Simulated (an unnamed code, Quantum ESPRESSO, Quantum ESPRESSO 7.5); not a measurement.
# Y(0001), 4 layers: capacitance across a vacuum gap

Wanted: the capacitance of Y(0001), 4 layers by the effective screening medium.

Program: Quantum ESPRESSO 7.5. Level of theory: plane-wave DFT, PBEsol, GBRV ultrasoft pseudopotentials (geometry by the unnamed code with PAW datasets; geometry under PBE). Results are calculated unless marked as measured.

The experiments to compare with:

For Y (polycrystalline sample, no single face), “Anisotropic work function of elemental crystals” (2019, arxiv:1902.07811) quotes earlier work: work function, loosely compared (polycrystalline sample, no single face) 3.1 eV.

**1. Set-up**

The cell holds 4 atoms: 4 Y. Its edges and angles: a = 3.650 Å, b = 3.650 Å, c = 23.601 Å, α = 90.0°, β = 90.0°, γ = 60.0°. It derives from Y. Vacuum lies along c.

Structure file:

```xyz
4
Lattice="3.6500 0.0000 0.0000 1.8250 3.1610 0.0000 0.0000 0.0000 23.6012" Properties=species:S:1:pos:R:3
Y     3.6500    2.1073    7.5000
Y     0.0000    0.0000   10.3671
Y     3.6500    2.1073   13.2341
Y     0.0000    0.0000   16.1012
```

**2. Geometry from the unnamed code**

A relaxation in the unnamed code fixes the structure of this slab for the runs on it.

The input, input.yaml:

```yaml
crystal:
  lattice:
    - [3.65, 0.0, 0.0]
    - [1.825, 3.1609927238, 0.0]
    - [0.0, 0.0, 23.601225]
  atoms:
    - { symbol: "Y", position: [0.6666666667, 0.6666666667, 0.3177801152] }
    - { symbol: "Y", position: [0.0, 0.0, 0.4392600384] }
    - { symbol: "Y", position: [0.6666666667, 0.6666666667, 0.5607399616] }
    - { symbol: "Y", position: [0.0, 0.0, 0.6822198848] }
kpoints:
  mp_grid: { grid: [6, 6, 1] }
hamiltonian:
  xc: pbe
scf:
  occupations: { method: fermi_dirac, width: 0.1 }
  convergence: { dr2_threshold: 1.0e-08 }
efield:
  axis: 3
  dipole_correction: true
  ramp_position: 0.97
  ramp_width: 0.04
relax:
  f_tol: 0.01
  constraints: [{ sites: [0, 1] }]
output:
  write_potential: true
  write_density: true
  volumetric_format: npy
```

Started as:

```console
> dft run input.yaml --threads 4 --pin off --max-ram 8192MiB --backend cpu --events-out ev --progress --plain --runs-dir out
```

Numbers of over 12 decimals in the logs are rounded to 6 here.

What it wrote:

```text
Engine: dft, aarch64-unknown-linux-gnu
Pseudopotentials: kind: paw
Pseudopotential: Y, paw, valence charge 11, recommended cutoff 420 eV (normal), Y.paw
Functional definition: PBE
  parameter kappa = 0.804
  parameter beta = 0.066725
  exchange = pbe_x(kappa = kappa, mu = beta*pi^2/3)
  correlation = pbe_c(beta = beta)
Crystal: 4 atoms, lattice volume = 272.302 Å³
Basis set: ecut = 420 eV, 5239 PW (Γ), exchange–correlation on 50×50×320 points (8 copies of the dense FFT grid, shifted against one another)
Bands: 27, of which v1, the nominal top of the filled ones, is band 22 counted from 1 (21 counted from 0)
Symmetry: 6 space group operations
k-points: 7 of 36 (time reversal used)
Non-local potential: Y, projectors of the file, l = 0: 3, l = 1: 2, l = 2: 2, l = 3: 1
PAW form: soft (Blöchl's): semilocal exchange-correlation on the pseudo side does not see the compensation charge
PAW one-centre angular grid: Y, 590 points (default); XC on 64 Gauss nodes
Initial density: superposition of atomic densities (neutral atoms: chi_scale 0, normalization atom), corrected by the library's trained network
Initial wavefunctions: pseudopotential atomic-orbital guess
Functional: x = pbe(κ = 0.804, μ = 0.219515), c = pbe(β = 0.066725)
SCF iter   1: F=—  HF=-15393.390828 eV  |F-HF|=—  |Δ(HF+E_count)|=         —  Δρ=3.07e-3  dr2=5.91e-1  ethr=1.77e-3  p=-0.003 e·Å  D=-1.97e-3 V/Å  ΔV_dip=0.05 eV  dr2_dipole=2.37e-2  V_vac-E_F(+/−)=3.00/2.95 eV  ⟨swp⟩=5.9  Hψ=1722  notcnv=0
efield: sawtooth ramp at fractional position 0.9700 (set: `efield.ramp_position`, or a place that a band, a saddle search or an elastic batch's reference lends), width 0.0400; the density the first Hamiltonian is built on has a dipole p = -0.003 e·Å; the dipole correction subtracts the counter field D = -1.97e-3 V/Å, which shifts the + side's vacuum level by +0.05 eV against the − side's; the planar-averaged density in the ramp window peaks in size at 1.5e-4 e/Å³
automatic band count: the SCF goes on with 32 bands, as 27 were too few: the levels above may hold too much charge
preconditioner: auto → LDOS  [metal: Δε(μ)=0.043 eV  Ē_g=2.533 eV  σ=0.100 eV  W_gap=0.11  n_scr=32 (ndim 8)  ℏωp=7.8 eV  f_vac=0.431  D(μ)=9.65/eV (n_scr^D=84)  β→1.0]
SCF iter   2: F=—  HF=-15393.377058 eV  |F-HF|=—  |Δ(HF+E_count)|=   1.38e-2  Δρ=1.03e-3  dr2=6.13e-3  ethr=1.34e-3  p=-0.001 e·Å  D=-6.41e-4 V/Å  ΔV_dip=0.02 eV  dr2_dipole=1.04e-4  V_vac-E_F(+/−)=3.25/3.24 eV  ⟨swp⟩=1.4  Hψ=285  notcnv=0
SCF iter   3: F=—  HF=-15393.377013 eV  |F-HF|=—  |Δ(HF+E_count)|=   4.57e-5  Δρ=5.37e-4  dr2=6.32e-3  ethr=1.39e-5  p=-0.000 e·Å  D=-2.98e-4 V/Å  ΔV_dip=0.01 eV  dr2_dipole=3.52e-5  V_vac-E_F(+/−)=3.30/3.29 eV  ⟨swp⟩=2.0  Hψ=353  notcnv=0
SCF iter   4: F=—  HF=-15393.376771 eV  |F-HF|=—  |Δ(HF+E_count)|=   2.42e-4  Δρ=2.01e-4  dr2=2.99e-4  ethr=1.39e-5  p=-0.000 e·Å  D=-1.81e-4 V/Å  ΔV_dip=0.00 eV  dr2_dipole=8.29e-6  V_vac-E_F(+/−)=3.34/3.33 eV  ⟨swp⟩=1.9  Hψ=316  notcnv=0
SCF iter   5: F=—  HF=-15393.376734 eV  |F-HF|=—  |Δ(HF+E_count)|=   3.69e-5  Δρ=4.63e-5  dr2=2.17e-5  ethr=6.80e-7  p=-0.000 e·Å  D=-5.91e-5 V/Å  ΔV_dip=0.00 eV  dr2_dipole=1.53e-7  V_vac-E_F(+/−)=3.36/3.36 eV  ⟨swp⟩=2.1  Hψ=350  notcnv=0
SCF iter   6: F=—  HF=-15393.376739 eV  |F-HF|=—  |Δ(HF+E_count)|=   4.67e-6  Δρ=2.96e-5  dr2=5.96e-6  ethr=4.93e-8  p=-0.000 e·Å  D=-1.69e-5 V/Å  ΔV_dip=0.00 eV  dr2_dipole=1.19e-7  V_vac-E_F(+/−)=3.36/3.36 eV  ⟨swp⟩=2.0  Hψ=313  notcnv=0
SCF iter   7: F=—  HF=-15393.376802 eV  |F-HF|=—  |Δ(HF+E_count)|=   6.33e-5  Δρ=1.01e-5  dr2=1.62e-6  ethr=1.35e-8  p=-0.000 e·Å  D=-9.15e-7 V/Å  ΔV_dip=0.00 eV  dr2_dipole=1.45e-8  V_vac-E_F(+/−)=3.37/3.37 eV  ⟨swp⟩=2.0  Hψ=315  notcnv=0
SCF iter   8: F=—  HF=-15393.376802 eV  |F-HF|=—  |Δ(HF+E_count)|=   7.99e-8  Δρ=3.43e-6  dr2=4.90e-8  ethr=3.68e-9  p=0.000 e·Å  D=5.88e-6 V/Å  ΔV_dip=-0.00 eV  dr2_dipole=1.65e-10  V_vac-E_F(+/−)=3.37/3.37 eV  ⟨swp⟩=1.6  Hψ=253  notcnv=0
SCF iter   9: F=—  HF=-15393.376802 eV  |F-HF|=—  |Δ(HF+E_count)|=   3.77e-9  Δρ=1.11e-6  dr2=1.60e-8  ethr=2.27e-11  p=0.000 e·Å  D=9.02e-6 V/Å  ΔV_dip=-0.00 eV  dr2_dipole=2.49e-10  V_vac-E_F(+/−)=3.37/3.37 eV  ⟨swp⟩=8.7  Hψ=1328  notcnv=0
SCF iter  10: F=-15393.376802 eV  HF=-15393.376802 eV  |F-HF|=3.72e-9  |Δ(HF+E_count)|=   3.73e-9  Δρ=3.41e-7  dr2=3.23e-9  ethr=2.27e-11  p=0.000 e·Å  D=1.00e-5 V/Å  ΔV_dip=-0.00 eV  dr2_dipole=4.60e-11  V_vac-E_F(+/−)=3.37/3.37 eV  ⟨swp⟩=7.9  Hψ=1145  notcnv=0
SCF 1 converged in 10 iterations: F = -15393.376802 eV  dr2 = 3.23e-9
  greatest PAW one-centre occupation: 0.994 electrons in one spin orbital (limit 2), on the Y atom at site 0 (counted from 0), in its partial waves of l = 0
relax step   1: F+E_penalty+E_count = -15393.37680200 eV  Δ(F+E_penalty+E_count) = +0.000e0 eV  max|allowed force component| = 2.193e-1 eV/Å  Δτ_max = 0.0000 Å  (10 SCF iters, accepted)
Bands: 32, of which v1, the nominal top of the filled ones, is band 22 counted from 1 (21 counted from 0)
Initial density: handed on by an earlier stage of this run
Initial wavefunctions: those handed on with the density
iter 1 solved again at ethr=9.09e-4 eV; its pass at ethr=3.10e-3 eV (dr2=4.00e-1 eV) is discarded
SCF iter   1: F=—  HF=-15393.404017 eV  |F-HF|=—  |Δ(HF+E_count)|=         —  Δρ=2.94e-3  dr2=4.59e-1  ethr=9.09e-4  p=0.000 e·Å  D=9.84e-6 V/Å  ΔV_dip=-0.00 eV  dr2_dipole=1.05e-1  V_vac-E_F(+/−)=3.39/3.39 eV  ⟨swp⟩=1.0  Hψ=712  notcnv=0
efield: sawtooth ramp at fractional position 0.9700 (set: `efield.ramp_position`, or a place that a band, a saddle search or an elastic batch's reference lends), width 0.0400; the density the first Hamiltonian is built on has a dipole p = 0.000 e·Å; the dipole correction subtracts the counter field D = 9.84e-6 V/Å, which shifts the + side's vacuum level by -0.00 eV against the − side's; the planar-averaged density in the ramp window peaks in size at 8.0e-6 e/Å³
eigensolver tolerance schedule calibrated: the retry pair's looser diagonalisation under-reported the residual by θ = 0.13 (0.24/decade); ethr = c·dr2/N_el runs at the constant in force after the calibration composes with the one it found (an armed cap, an earlier calibration), c = 1.7e-2
preconditioner: auto → LDOS  [metal: Δε(μ)=0.046 eV  Ē_g=2.574 eV  σ=0.100 eV  W_gap=0.11  n_scr=32 (ndim 8)  ℏωp=7.8 eV  f_vac=0.435  D(μ)=8.64/eV (n_scr^D=82)  β→1.0]
SCF iter   2: F=—  HF=-15393.388585 eV  |F-HF|=—  |Δ(HF+E_count)|=   1.54e-2  Δρ=1.27e-3  dr2=2.51e-2  ethr=1.80e-4  p=0.003 e·Å  D=1.89e-3 V/Å  ΔV_dip=-0.04 eV  dr2_dipole=2.24e-3  V_vac-E_F(+/−)=3.32/3.36 eV  ⟨swp⟩=2.1  Hψ=322  notcnv=0
SCF iter   3: F=—  HF=-15393.386833 eV  |F-HF|=—  |Δ(HF+E_count)|=   1.75e-3  Δρ=5.62e-4  dr2=5.97e-3  ethr=9.84e-6  p=0.001 e·Å  D=6.49e-4 V/Å  ΔV_dip=-0.02 eV  dr2_dipole=1.24e-4  V_vac-E_F(+/−)=3.35/3.37 eV  ⟨swp⟩=2.0  Hψ=372  notcnv=0
SCF iter   4: F=—  HF=-15393.386367 eV  |F-HF|=—  |Δ(HF+E_count)|=   4.65e-4  Δρ=1.71e-4  dr2=6.17e-4  ethr=2.34e-6  p=0.001 e·Å  D=7.27e-4 V/Å  ΔV_dip=-0.02 eV  dr2_dipole=3.29e-5  V_vac-E_F(+/−)=3.35/3.36 eV  ⟨swp⟩=2.0  Hψ=342  notcnv=0
SCF iter   5: F=—  HF=-15393.386361 eV  |F-HF|=—  |Δ(HF+E_count)|=   6.15e-6  Δρ=6.64e-5  dr2=4.66e-5  ethr=2.42e-7  p=0.001 e·Å  D=7.26e-4 V/Å  ΔV_dip=-0.02 eV  dr2_dipole=6.02e-8  V_vac-E_F(+/−)=3.35/3.36 eV  ⟨swp⟩=2.0  Hψ=246  notcnv=0
SCF iter   6: F=—  HF=-15393.386426 eV  |F-HF|=—  |Δ(HF+E_count)|=   6.52e-5  Δρ=1.85e-5  dr2=3.52e-6  ethr=1.83e-8  p=0.001 e·Å  D=6.44e-4 V/Å  ΔV_dip=-0.02 eV  dr2_dipole=5.33e-7  V_vac-E_F(+/−)=3.35/3.36 eV  ⟨swp⟩=2.1  Hψ=356  notcnv=0
SCF iter   7: F=—  HF=-15393.386426 eV  |F-HF|=—  |Δ(HF+E_count)|=   2.76e-7  Δρ=5.62e-6  dr2=2.25e-7  ethr=1.38e-9  p=0.001 e·Å  D=6.24e-4 V/Å  ΔV_dip=-0.01 eV  dr2_dipole=1.22e-8  V_vac-E_F(+/−)=3.35/3.37 eV  ⟨swp⟩=2.0  Hψ=365  notcnv=0
SCF iter   8: F=—  HF=-15393.386426 eV  |F-HF|=—  |Δ(HF+E_count)|=   5.30e-8  Δρ=1.73e-6  dr2=6.48e-8  ethr=8.81e-11  p=0.001 e·Å  D=5.98e-4 V/Å  ΔV_dip=-0.01 eV  dr2_dipole=3.06e-8  V_vac-E_F(+/−)=3.35/3.37 eV  ⟨swp⟩=2.0  Hψ=373  notcnv=0
SCF iter   9: F=-15393.386426 eV  HF=-15393.386426 eV  |F-HF|=5.18e-10  |Δ(HF+E_count)|=   2.96e-9  Δρ=6.25e-7  dr2=3.38e-9  ethr=3.92e-12  p=0.001 e·Å  D=5.89e-4 V/Å  ΔV_dip=-0.01 eV  dr2_dipole=1.45e-11  V_vac-E_F(+/−)=3.35/3.37 eV  ⟨swp⟩=6.6  Hψ=1360  notcnv=0
SCF 2 converged in 9 iterations: F = -15393.386426 eV  dr2 = 3.38e-9
  greatest PAW one-centre occupation: 0.994 electrons in one spin orbital (limit 2), on the Y atom at site 3 (counted from 0), in its partial waves of l = 0
relax step   2: F+E_penalty+E_count = -15393.38642605 eV  Δ(F+E_penalty+E_count) = -9.624e-3 eV  max|allowed force component| = 1.083e-2 eV/Å  Δτ_max = 0.0685 Å  (9 SCF iters, accepted)
SCF iter   1: F=—  HF=-15393.386423 eV  |F-HF|=—  |Δ(HF+E_count)|=         —  Δρ=1.54e-4  dr2=2.01e-3  ethr=2.79e-5  p=0.001 e·Å  D=5.89e-4 V/Å  ΔV_dip=-0.01 eV  dr2_dipole=7.26e-4  V_vac-E_F(+/−)=3.35/3.37 eV  ⟨swp⟩=1.1  Hψ=342  notcnv=0
efield: sawtooth ramp at fractional position 0.9700 (set: `efield.ramp_position`, or a place that a band, a saddle search or an elastic batch's reference lends), width 0.0400; the density the first Hamiltonian is built on has a dipole p = 0.001 e·Å; the dipole correction subtracts the counter field D = 5.89e-4 V/Å, which shifts the + side's vacuum level by -0.01 eV against the − side's; the planar-averaged density in the ramp window peaks in size at 7.1e-6 e/Å³
preconditioner: auto → LDOS  [metal: Δε(μ)=0.043 eV  Ē_g=2.564 eV  σ=0.100 eV  W_gap=0.11  n_scr=32 (ndim 8)  ℏωp=7.8 eV  f_vac=0.435  D(μ)=8.92/eV (n_scr^D=84)  β→1.0]
SCF iter   2: F=—  HF=-15393.386377 eV  |F-HF|=—  |Δ(HF+E_count)|=   4.66e-5  Δρ=5.17e-5  dr2=2.73e-5  ethr=4.58e-6  p=0.001 e·Å  D=6.41e-4 V/Å  ΔV_dip=-0.02 eV  dr2_dipole=2.40e-6  V_vac-E_F(+/−)=3.35/3.37 eV  ⟨swp⟩=1.0  Hψ=280  notcnv=0
SCF iter   3: F=—  HF=-15393.386379 eV  |F-HF|=—  |Δ(HF+E_count)|=   1.95e-6  Δρ=2.94e-5  dr2=1.87e-5  ethr=6.20e-8  p=0.001 e·Å  D=6.24e-4 V/Å  ΔV_dip=-0.01 eV  dr2_dipole=7.93e-8  V_vac-E_F(+/−)=3.35/3.37 eV  ⟨swp⟩=2.0  Hψ=302  notcnv=0
SCF iter   4: F=—  HF=-15393.386373 eV  |F-HF|=—  |Δ(HF+E_count)|=   5.78e-6  Δρ=9.06e-6  dr2=1.03e-6  ethr=4.24e-8  p=0.001 e·Å  D=6.06e-4 V/Å  ΔV_dip=-0.01 eV  dr2_dipole=1.34e-8  V_vac-E_F(+/−)=3.35/3.37 eV  ⟨swp⟩=1.9  Hψ=272  notcnv=0
SCF iter   5: F=—  HF=-15393.386442 eV  |F-HF|=—  |Δ(HF+E_count)|=   6.96e-5  Δρ=3.06e-6  dr2=8.21e-8  ethr=2.34e-9  p=0.001 e·Å  D=5.86e-4 V/Å  ΔV_dip=-0.01 eV  dr2_dipole=4.49e-9  V_vac-E_F(+/−)=3.35/3.37 eV  ⟨swp⟩=2.6  Hψ=320  notcnv=0
SCF iter   6: F=-15393.386442 eV  HF=-15393.386442 eV  |F-HF|=6.40e-9  |Δ(HF+E_count)|=   4.73e-9  Δρ=7.80e-7  dr2=8.86e-9  ethr=2.27e-11  p=0.001 e·Å  D=5.76e-4 V/Å  ΔV_dip=-0.01 eV  dr2_dipole=6.21e-10  V_vac-E_F(+/−)=3.35/3.37 eV  ⟨swp⟩=8.7  Hψ=1324  notcnv=0
SCF 3 converged in 6 iterations: F = -15393.386442 eV  dr2 = 8.86e-9
relax step   3: F+E_penalty+E_count = -15393.38644237 eV  Δ(F+E_penalty+E_count) = -1.632e-5 eV  max|allowed force component| = 7.970e-4 eV/Å  Δτ_max = 0.0037 Å  (6 SCF iters, accepted)
NSCF: frozen V_eff on 7 k-points
the band table was solved once a step of the walk had ended and its energy, with any forces and stress, was formed, with the checks that follow a solve (1048 applications of the Hamiltonian). They found nothing against the state; the energy, forces and stress were not computed again (output.eigenvalues in the input reference)
WARN: The output density's exchange-correlation potential varies sharply where the density is thin. Do not read a vacuum level from v_tot or v_xc, or from such a field of the output density. On a cell that repeats whose density bears no net charge and no dipole along the vacuum's axis use v_es (v_loc + v_h of the components); under efield.dipole_correction with no amplitude use v_es + v_field, which holds any externa [...]
SCF converged after 6 iterations
Free energy (F): -15393.386442 eV
Harris-Foulkes:  -15393.386442 eV  (|F-HF|=6.40e-9)
Internal energy: -15393.093588 eV  (E = F + TS)
E sigma→0 (E₀):  -15393.240015 eV
Entropy (-TS):   -0.292854 eV (-73.214 meV/atom)
Fermi energy:    2.933786 eV
Dipole field:    D = 0.000547 V/Å  (p = 0.000824 e·Å, saw-weighted, corrected)
Work function:   Φ+ = 3.3522 eV   Φ− = 3.3652 eV
Levels:          The Fermi level and band energies are counted from a zero that moves with the ramp; work functions are not
--- Per-component energies (eV) ---
  E_band       = -774.793761
  E_kinetic    = 1215.096032
  E_local      = -19082.687198  (includes V_loc(G=0)·N_el)
  E_nonlocal   = 200.881003
  E_hartree    = 8947.984019
  E_xc         = -689.371685
  E_vxc        = -790.952165  (∫ρ·V_xc dr)
  E_paw        = -11301.413741  (= ΣΔE_a)
  E_vpaw       = -213.086401  (= ΣTr[D̂ρ^β])
  E_aug_tail   = 0.000013  (compensation charges beyond the density's cutoff)
  E_efield     = 0.000000  (sawtooth field / dipole correction)
  E_vefield    = -0.005423  (∫n·V_field dr)
  E_ewald      = 5316.417968
  E_smearing   = -0.292854  (= −TS)
  E_closure    = 0.000000  (closes the sum)
  Σ components = -15393.386442   (vs F -15393.386442, Δ=0.00e0)
--- Forces (eV/Å), atoms counted from 1 ---
  atom   1  Y      0.00000000     0.00000000     0.18540030
  atom   2  Y      0.00000000    -0.00000000    -0.18577826
  atom   3  Y     -0.00000000     0.00000000     0.00079700
  atom   4  Y      0.00000000    -0.00000000    -0.00042799
  max |Σ_I F_I| component: 8.96e-6 eV/Å
--- Band table (eV; the first three rows and the last of 7) ---
  k-point 0: bands = [... 18 lower, 0.0572, 0.8684, 3.0840, 3.1160, 3.6886, 4.1085, 4.4564, 4.4564, ... 6 higher]
  k-point 1: bands = [... 18 lower, 0.5696, 1.3806, 3.0179, 3.1591, 3.2467, 3.8130, 3.8672, 4.0301, ... 6 higher]
  k-point 2: bands = [... 18 lower, 1.4546, 2.0211, 2.5637, 2.7493, 2.9386, 3.2749, 3.3449, 4.0349, ... 6 higher]
  k-point 6: bands = [... 18 lower, 2.3610, 2.4339, 2.5373, 2.8467, 2.8476, 3.3656, 3.3808, 3.4255, ... 6 higher]
--- Relaxed structure (3 steps of the walk, 3 accepted, 0 SCFs on fresh bases) ---
  F+E_penalty+E_count = -15393.38644237 eV   max|allowed force component| = 7.970e-4 eV/Å
  atoms:
    - { symbol: Y, position: [0.666667, 0.666667, 0.3177801152] }
    - { symbol: Y, position: [0.0, 0.0, 0.439260] }
    - { symbol: Y, position: [0.666667, 0.666667, 0.561849] }
    - { symbol: Y, position: [0, 0, 0.679273] }
```

Run time: 3.7 s. Hardware: 4 threads of Arm Neoverse V2, shared host; peak memory 0.51 GiB; 13 s of CPU time.

Step by step:

| step | energy less that of the first step (eV) | largest force component (eV/Å) |
| --- | --- | --- |
| 1 | 0.0000 | 0.2193 |
| 2 | -0.0096 | 0.0108 |
| 3 | -0.0096 | 0.0008 |

Forces are held to the 6 operations that the run works with; a distortion that breaks them can't arise in this run.

The atoms that moved most (Å):

| atom | dx | dy | dz | length |
| --- | --- | --- | --- | --- |
| Y4 | 0.000 | 0.000 | -0.070 | 0.070 |
| Y3 | 0.000 | 0.000 | 0.026 | 0.026 |

The relaxation lowers the energy by 2 meV an atom. Held were the atoms numbered 1 and 2; the forces quoted are those on the free ones.

This step gave:

| Quantity | Value |
| --- | --- |
| free energy | -15393.3864 eV |
| energy at zero smearing | -15393.2400 eV |
| smearing term TS | 0.2929 eV |
| Fermi energy | 2.934 eV |
| symmetry operations | 6 |
| work function of the upper face | 3.352 eV |
| work function of the lower face | 3.365 eV |
| dipole along the normal | 8.24e-4 e·Å |

(Part 1 of 5 ends here.)

[Logs are printed without paths, hosts, clocks, repeated set-up lines and the standing remarks that a program may print on its own settings, such as how far it seeks lower states.]

[Hosts, paths, dates, database ids (printed as entryN), source tags and the programs' standing remarks are cut or masked in the printed files.]

[Maps of the electrostatic potential energy from the unnamed code leave out the sawtooth potential of an applied field or a dipole correction, so their vacuum need not be flat; planar profiles and work functions include it.]
